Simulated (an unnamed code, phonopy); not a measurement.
# Calculated records

### GaCo (Pm-3m) at temperature and pressure

The structure is cubic, space group Pm-3m (No. 221). Conventional cell: a = 2.871 Å, b = 2.871 Å, c = 2.871 Å, α = 90.00°, β = 90.00°, γ = 90.00°. Nearest to Ga lie 8 Co at 2.49 Å. Nearest to Co lie 8 Ga at 2.49 Å. Farther neighbours are not listed.

```
Ga Co
1.0
     2.87110    0.00000    0.00000
     0.00000    2.87110    0.00000
     0.00000    0.00000    2.87110
Ga Co
1 1
Direct
  0.50000 0.50000 0.50000
  0.00000 0.00000 0.00000
```

| Item | Value |
| --- | --- |
| method | DFT PBE, scalar-relativistic, plane waves, PAW |
| program | unnamed code and phonopy 4.10.0 |
| settings of one run | cutoff 487.2 eV, 16×16×16 k-mesh, Gaussian occupations, smearing width 0.15 eV, search for lower states off, highest temperature 530 K, 4×4×4 q-mesh, PAW set soft 2 |
| cost | 7 runs, 72 min in all on 8 threads of Arm Neoverse V1, shared host (the runs of this entry) |
| notes | The program’s warnings: thermal expansion settings. The run has no spin polarisation although the cell holds an element with an open d or f shell; a magnetic state could change the volume and the force constants. |
| settings of these figures | PBE, 487.2 eV, k 16×16×16, q 4×4×4, 2 GPa |
| volume expansion coefficient at 298 K | 41.60 1e-6/K |
| C_P at 298 K | 24.47 J/mol-atom/K |
| entropy at 298 K | 30.77 J/mol-atom/K |
| isothermal bulk modulus at 298 K | 173.2 GPa |
| Grüneisen parameter at 298 K | 2.183 |
| volume at 298 K | 11.99 Å³/atom |
| principal linear expansion coefficients at 298 K | 13.87, 13.87, 13.87 1e-6/K |

Near room temperature and at 2 GPa GaCo expands by 41.6 × 10⁻⁶/K in volume by PBE, with C_P = 24.5 J/(mol K) per mole of atoms and B_T = 173 GPa. C_P at room temperature is 98 % of the classical 3R an atom; C_V is 96 %, and the rest is expansion work. In this metal the study includes the electrons' free energy, which adds a term that grows with temperature, so the heat capacities need not level off at 3R.

[Logs are printed without paths, hosts, clocks, repeated set-up lines and the standing remarks that a program may print on its own settings, such as how far it seeks lower states.]

[Hosts, paths, dates, database ids (printed as entryN), source tags and the programs' standing remarks are cut or masked in the printed files.]

[A step with changed settings may run another functional than the one named; its input shows which.]
